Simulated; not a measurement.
# Calculated records

```json
{"subject": "Li2CdCl4 (Imma) as a reference phase", "lattice_ang": [[-3.6941, 3.8115, 5.2321], [3.6941, -3.8115, 5.2321], [3.6941, 3.8115, -5.2321]], "atoms": [["Li", 0.8915, 0.1415, 0.75], ["Li", 0.5, 0.0, 0.0], ["Li", 0.5, 0.5, 0.5], ["Li", 0.1085, 0.8585, 0.25], ["Cd", 0.5, 0.5, 0.0], ["Cd", 1.0, 0.5, 0.5], ["Cl", 0.2737, 0.2551, 0.0186], ["Cl", 0.7461, 0.2493, 0.0033], ["Cl", 0.7365, 0.2551, 0.4814], ["Cl", 0.7461, 0.7428, 0.4967], ["Cl", 0.2539, 0.2572, 0.5033], ["Cl", 0.2635, 0.7449, 0.5186], ["Cl", 0.2539, 0.7507, 0.9967], ["Cl", 0.7263, 0.7449, 0.9814]], "method": "plane-wave PAW DFT, PBEsol; relaxation of a reference phase for chemical potentials; PAW set soft_1", "program": "unnamed code", "settings": "cutoff 420 eV, 5×5×5 k-mesh, smearing width 0.01 eV, PAW set soft 1", "cost": "1 run, 29 s in all on 4 threads of Intel Xeon Platinum 8488C (Sapphire Rapids), shared host (the runs of this entry)", "results": {"formation_energy_from_li_bcc_cd_hcp_and_cl_cl2_molecule": "-1.564 eV/atom", "volume_per_atom_start_and_end": "21.44 and 21.05 Å³", "cell_vectors_at_the_end_lengths": "7.453, 7.453, 7.453 Å"}}
```

[Logs are printed without paths, hosts, clocks, repeated set-up lines and the standing remarks that a program may print on its own settings, such as how far it seeks lower states.]

[Hosts, paths, dates, database ids (printed as entryN), source tags and the programs' standing remarks are cut or masked in the printed files.]
